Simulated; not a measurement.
# Charge state 0 of V_O in CaO (Fm-3m), part 2 of 2

How does the lattice of CaO (Fm-3m) respond to V_O at charge 0, and which states lie at the filling edge? The model is a cell of 36 host atoms with 1 O taken out.

Plane-wave PAW DFT, r2SCAN; relaxation and single points of a defect supercell.

So far: Set-up; Relaxing the atoms, r2SCAN.

### 3. Levels and charges at this geometry

Level of this step: plane-wave PAW DFT, r2SCAN; single point of a neutral defect supercell on the structure relaxed with r2SCAN; PAW set soft_1.

The relaxed structure is kept and the sampling changed to a 2×2×2 shifted mesh. This run also reports how far each state near the gap is spread.

The sampling is now a 2×2×2 shifted mesh.

q0.point/input.yaml

```yaml
crystal:
  checkpoint: "../q0.relax.run"
  host: checkpoint
basis:
  ecutwfc: 500
  xc_grid: 2
hamiltonian:
  xc: r2scan
  pseudopotentials: { kind: paw, paw: { folder: soft_1 } }
kpoints:
  mp_grid: { grid: [2, 2, 2], shift: [0.5, 0.5, 0.5] }
scf:
  occupations: { method: fermi_dirac, width: 0.01 }
  max_iter: 60
output:
  forces: true
  eigenvalues: true
  charged_corrections:
    epsilon: 3.85
    static_epsilon: 16.67
    defect_position: [0.25, 0.5, 0.5]
  eigenstates: { localisation: true }
  populations: true
  band_densities: [{ bands: [v1, v1] }, { bands: [c1, c1] }]
  write_density: true
  write_potential: true
  volumetric_format: npy
  elf: true
checkpoint:
  read: "../q0.relax.run"
  write: "../q0.point.run"
  compress: false
  write_wavefunctions: false
  write_every: 100000
```

On the command line:

```sh
> dft run input.yaml --threads 4 --pin off --max-ram 7536MiB --backend cpu --events-out ev --progress --plain --runs-dir out
```

Numbers of over 12 decimals in the logs are rounded to 6 here.

The program printed:

```text
[...]
crystal.checkpoint: the structure is that of <dir>, a `relax` run, at its step 5: its result, under r2scan at a charge of 0 e; 35 atoms read, 0 with a starting moment; crystal.structure_sha256 for this input is
[...]
Crystal: 35 atoms, lattice volume = 496.230 Å³
Basis set: ecut = 500 eV, 12597 PW (Γ), exchange–correlation on 100×150×150 points (8 copies of the dense FFT grid, shifted against one another)
Bands: 176, of which v1, the nominal top of the filled ones, is band 141 counted from 1 (140 counted from 0)
Symmetry: 1 space group operations
[...]
k-points: 4 of 8 (time reversal used)
[...]
Stability of the state it starts from, as read at its close in the unpolarized treatment: not read negative (Ritz values of 1 − χ₀K, real part plus size of imaginary part, from 1.0 to 1.5, by its mixing steps under no symmetry)
[...]
SCF iter   6: F=-42520.389400 eV  HF=-42520.389400 eV  |F-HF|=2.99e-8  |Δ(HF+E_count)|=   1.45e-7  Δρ=3.72e-6  dr2=5.91e-8  dr2_τ=6.43e-9  ethr=3.55e-11  ⟨swp⟩=18.5  Hψ=5476  notcnv=0
SCF 1 converged in 6 iterations: F = -42520.389400 eV  dr2 = 5.91e-8
[...]
SCF converged after 6 iterations
Free energy (F): -42520.389400 eV
[...]
Internal energy: -42520.389400 eV  (E = F + TS)
E sigma→0 (E₀):  -42520.389400 eV
Fermi energy:    11.171854 eV
[...]
--- Forces (eV/Å), atoms counted from 1 ---
  atom   1  Ca     0.00526760     0.00781027     0.00912899
  atom   2  O     -0.00807627    -0.00209081    -0.00079506
  [... 3 atoms left out ...]
  atom   6  O     -0.00076203     0.02301507    -0.02332429
  [... 3 atoms left out ...]
  atom  10  Ca     0.00103913     0.01707504     0.04646648
  atom  11  O      0.01113792     0.01741927     0.01602849
  [... 2 atoms left out ...]
  atom  14  Ca     0.00002311     0.04602974     0.01876580
  atom  15  O      0.01102696     0.01553305     0.01827781
  atom  16  Ca    -0.03561775     0.00176392     0.00283649
  [... 9 atoms left out ...]
  atom  26  Ca     0.03318063    -0.00401670    -0.00087829
  atom  27  O     -0.00061923    -0.00169350     0.00032846
  atom  28  Ca    -0.00186146    -0.04846712    -0.01804987
  [... 3 atoms left out ...]
  atom  32  Ca    -0.00388821    -0.01934955    -0.04723770
  [... 3 atoms left out ...]
  max |Σ_I F_I| component: 4.16e-2 eV/Å
--- Band table (eV) ---
[...]
[... further k-points left out ...]
--- Löwdin populations: 35 sites ---
  site symbol       q [e]
     0     Ca      8.3376
     1      O      7.3685
  [... 3 atoms left out ...]
     5      O      7.3759
  [... 3 atoms left out ...]
     9     Ca      8.4815
    10      O      7.3751
  [... 2 atoms left out ...]
    13     Ca      8.4815
    14      O      7.3751
    15     Ca      8.4802
  [... 9 atoms left out ...]
    25     Ca      8.4803
    26      O      7.3824
    27     Ca      8.4814
  [... 3 atoms left out ...]
    31     Ca      8.4815
  [... 3 atoms left out ...]
  spilling = 0.020145 (of n_electrons = 282.000000)
--- Band densities, each state counted as filled ---
  window                                       electrons  max residual (eV)  cut levels
  bands: [v1, v1]                               2.000000             3.5e-9           0
  bands: [c1, c1]                               2.000000             3.4e-4           0
```

The job ended after 42 s (4 threads of Arm Neoverse V1, shared host; peak memory 2.3 GiB; 2.6 min of CPU time).

The column dr2 measures how far the density is from self-consistency, as an energy; F and HF (Harris–Foulkes) agree once it is small.

Under r2SCAN at a 2×2×2 shifted mesh the largest force component on this structure is 0.05 eV/Å.

States next to the filling edge at the first k-point, on the run's own zero (eigenstates.tsv). The participation number counts the atoms that a state is spread over, of 35; bands count from 0.

| spin | band | energy (eV) | occupation | participation | largest share on | share |
| --- | --- | --- | --- | --- | --- | --- |
| both | 135 | 6.721 | 2.00 | 12.8 | O27 | 0.15 |
| both | 136 | 6.780 | 2.00 | 14.3 | O2 | 0.08 |
| both | 137 | 6.823 | 2.00 | 17.3 | O2 | 0.08 |
| both | 138 | 7.032 | 2.00 | 16.9 | O2 | 0.08 |
| both | 139 | 7.095 | 2.00 | 18.5 | O27 | 0.08 |
| both | 140 | 10.492 | 2.00 | 8.5 | Ca10 | 0.14 |
| both | 141 | 12.214 | 0.00 | 28.1 | Ca10 | 0.06 |
| both | 142 | 12.372 | 0.00 | 29.5 | Ca16 | 0.05 |
| both | 143 | 12.407 | 0.00 | 28.6 | Ca16 | 0.05 |
| both | 144 | 12.484 | 0.00 | 29.5 | Ca10 | 0.05 |
| both | 145 | 12.585 | 0.00 | 23.9 | Ca10 | 0.07 |

Under r2SCAN at the first k-point of a 2×2×2 shifted mesh, the highest filled state is spread over 9 of 35 atoms, and the lowest empty one, 1.72 eV above it, is spread over 28 of 35 atoms.

Valence electrons by atom (Löwdin), nearest atoms first, with the excess over far atoms of the same element, which can also hold differences between inequivalent host sites (the log counts sites from 0):

| atom | distance from the centre (Å) | electrons | excess |
| --- | --- | --- | --- |
| Ca28 | 2.44 | 8.481 | 0.142 |
| Ca10 | 2.45 | 8.481 | 0.142 |
| Ca32 | 2.45 | 8.481 | 0.142 |
| Ca14 | 2.45 | 8.481 | 0.142 |
| Ca16 | 2.45 | 8.480 | 0.141 |
| Ca26 | 2.46 | 8.480 | 0.141 |
| O27 | 3.39 | 7.382 | 0.012 |
| O11 | 3.39 | 7.375 | 0.004 |

Smooth density of the highest filled band in the bc plane at fractional x = 0.250, through the centre, with atoms of O within 0.45 Å of it.

Ten steps, logarithmic in the rise over the least value, from '_' (0.00 Å⁻³) to '@' (0.13 Å⁻³), each cell a mean:
```
........________________..........________________________
....::::..________________::::....________________________
__..::----..______________::==--..________________________
____..::====--__________..--++==..____________....________
________--**++::__________--++++..______________..________
__________----..__..::::::..::--::________________________
________________::====++++==--..__________________________
______________::==++**######**++--..______________________
____________..--++**##%%%%%%%%##**==::____________________
______________--++##%%@@@@@@@@%%%%**++::__________________
........::--....==**%%@@@@@@@@@@@@%%##++::__::--..::......
....::--==**==..--**##%%@@@@@@@@@@@@%%**==..--**====::....
......::--==++::..==**%%@@@@@@@@@@@@%%##++::..====--::::..
____......__....__::++##%%@@@@@@@@@@%%##**==......____....
____________________::==**##%%@@@@@@%%##**==::____________
______________________::==++####%%%%####++==::____________
________________________..::==++******++==::..____________
__________________________....::--====--::____..__________
________________________..--++--__......____--++--________
________....______________::++++::__________--++++::______
__________..____________..::====..____________::--==::..__
________________________....::--..______________..--::....
..________________________........________________........
....______________________........____________________....
```
Columns run along b (10.2 Å), rows up along c (10.2 Å). Atoms in or near the plane, at fractional coordinates: O at (0.17, 0.17), O at (0.17, 0.50), O at (0.17, 0.83), O at (0.50, 0.17), O at (0.50, 0.83), O at (0.83, 0.17), O at (0.83, 0.50), O at (0.83, 0.83).

Smooth density of the lowest empty band in the bc plane at fractional x = 0.250, through the centre, with atoms of O within 0.45 Å of it.

Values in units of 1e-3 Å⁻³, 13 rows by 16 columns, each cell a mean:
```
3.7 2.2 1.7 2.8 5.3 4.7 2.6 2.0 2.5 4.1 4.4 3.0 1.8 2.0 4.2 5.6
2.7 0.9 1.8 1.9 2.8 3.5 1.8 1.5 2.0 1.7 2.9 1.8 1.0 2.9 2.2 3.5
3.1 1.8 2.5 1.9 1.6 2.9 2.2 2.0 1.8 1.0 3.0 3.4 1.8 2.9 1.1 1.8
5.0 4.6 2.3 1.8 2.5 3.8 4.1 2.4 1.6 1.8 3.9 6.3 4.3 1.8 1.6 2.9
4.1 3.6 2.6 2.9 4.2 3.6 2.6 2.3 3.3 4.5 4.4 4.0 3.3 2.5 3.3 4.5
2.9 1.3 1.6 1.7 3.0 3.0 1.1 0.5 1.5 3.8 4.4 2.0 0.7 1.3 1.9 3.9
2.9 1.5 2.8 1.7 1.4 3.1 2.2 0.6 0.2 1.2 2.8 2.2 1.3 3.3 1.3 2.3
4.3 3.1 1.4 1.1 1.7 3.9 4.9 2.8 1.0 0.9 2.5 3.8 2.3 1.6 1.5 2.5
4.3 3.5 2.6 3.5 4.8 4.4 4.1 3.5 2.7 3.0 3.6 3.9 3.2 2.7 3.9 4.6
3.2 1.5 1.3 2.7 5.7 4.8 1.9 1.0 1.6 3.2 4.1 2.5 1.6 1.6 3.2 5.0
2.4 1.2 3.3 2.2 2.1 3.1 1.4 1.6 3.0 1.6 2.7 2.0 1.6 3.5 1.4 2.3
4.2 3.1 2.2 1.0 1.4 3.0 2.8 1.6 1.3 1.4 3.3 4.1 2.0 1.5 0.7 2.1
5.1 4.9 2.8 2.2 3.1 4.2 4.6 3.3 2.5 2.8 4.1 5.3 3.8 2.3 2.6 3.6
```
Columns run along b (10.2 Å), rows up along c (10.2 Å). Atoms in or near the plane, at fractional coordinates: O at (0.17, 0.17), O at (0.17, 0.50), O at (0.17, 0.83), O at (0.50, 0.17), O at (0.50, 0.83), O at (0.83, 0.17), O at (0.83, 0.50), O at (0.83, 0.83).

ELF in the bc plane at fractional x = 0.250, through the centre, with atoms of O within 0.45 Å of it. It is the smooth field of the valence electrons, not physical close to the nuclei.

Ten even steps from '_' (0.02) to '@' (1.00), each cell a mean:
```
__..----::____________::----::__________..::--::..________
__==**####++::______..++####**==..______::**####**--______
__==##%%####**--____..++%%######**::____--##%%######==..__
__--####++++####::__..==####==**##++..__..**##**==####==__
__..==####**####++..__..**##****####--____--####****%%**::
____..==####%%##++..____..++####%%##==______--**##%%##**::
________::++++++--..______..--++++++::________..==++++==..
____________....______________......______________......__
__..::--::__________..--====--..________..::--::..________
__==**####++::______::**%%%%%%**::______::**####**--______
__==##%%####**--____::##@@@@@@@@##--____--##%%######==..__
__--####++++##**::__..**@@@@@@@@@@##::__..**##**==####==__
__..==####**####++..__--##@@@@@@@@%%++..__--**##****%%**::
____..==####%%##++..____::##@@@@@@%%++..____--**##%%##**--
________::++++++--..______..++**##**==..______..==++++==::
____________....______________..::::..____________......__
__..::--::____________::--::::__________..::--::..________
__==**####++::______..++####**==..______::**####**--______
__==##%%####**--____..++%%######++::____--##%%######==..__
__--####++++####--__..==####==**##++..__..**##**==####==__
__..==####++####++..__..**##****####--____--**##++**%%**::
____..==####%%##++..____..++####%%##==______--**##%%##**::
________::++++++--..______..--++**++::________..==++++==::
____________....________________....______________......__
```
Columns run along b (10.2 Å), rows up along c (10.2 Å). Atoms in or near the plane, at fractional coordinates: O at (0.17, 0.17), O at (0.17, 0.50), O at (0.17, 0.83), O at (0.50, 0.17), O at (0.50, 0.83), O at (0.83, 0.17), O at (0.83, 0.50), O at (0.83, 0.83).

### 4. Summary of results

```
charge                                                                 : 0
total moment                                                           : none, the run has no spin polarisation
energy gained in the first finished relaxation of this state as set up : 0.46 eV, from the randomly displaced start
largest displacement from the ideal sites                              : 0.06 Å
atoms nearest to the centre                                            : Ca 2.44, Ca 2.45, Ca 2.45, Ca 2.45, Ca 2.45, Ca 2.46 Å
highest filled state at the first k-point                              : spread over 9 of 35 atoms
lowest empty state at the first k-point                                : 1.72 eV above it, spread over 28 of 35 atoms
```

**Reading.** At charge 0 the cell relaxes by 0.46 eV from its start (a figure that depends in part on that start) in its first finished relaxation; after the last one (r2SCAN) atoms stand up to 0.06 Å from the ideal sites; at the first k-point the highest filled state is spread over 9 of 35 atoms and the lowest empty one lies 1.72 eV above it. place-levels (r2SCAN) holds charge 0 at 0 μB, and puts (+1/0) at 3.25 eV and (0/−1) at 4.21 eV (with band filling) above the valence top, with a gap of 4.20 eV. The energy fell by 0.462 eV from the randomly displaced start; against the sites as typed, Ca16 ends farthest off, by 0.06 Å, once the mean shift is taken out. Keep in mind: the images are only 6.8 Å apart; r2SCAN makes the gap too small and tends to spread out bound carriers.

[Logs are printed without paths, hosts, clocks, repeated set-up lines and the standing remarks that a program may print on its own settings, such as how far it seeks lower states.]

[Hosts, paths, dates, database ids (printed as entryN), source tags and the programs' standing remarks are cut or masked in the printed files.]

[A defect's name tells the site on which it was built; relaxed atoms can leave that site.]

[For some hosts the program warned that the k-mesh of the response run may be too coarse for force constants and the static dielectric constant; such warnings are not shown here.]
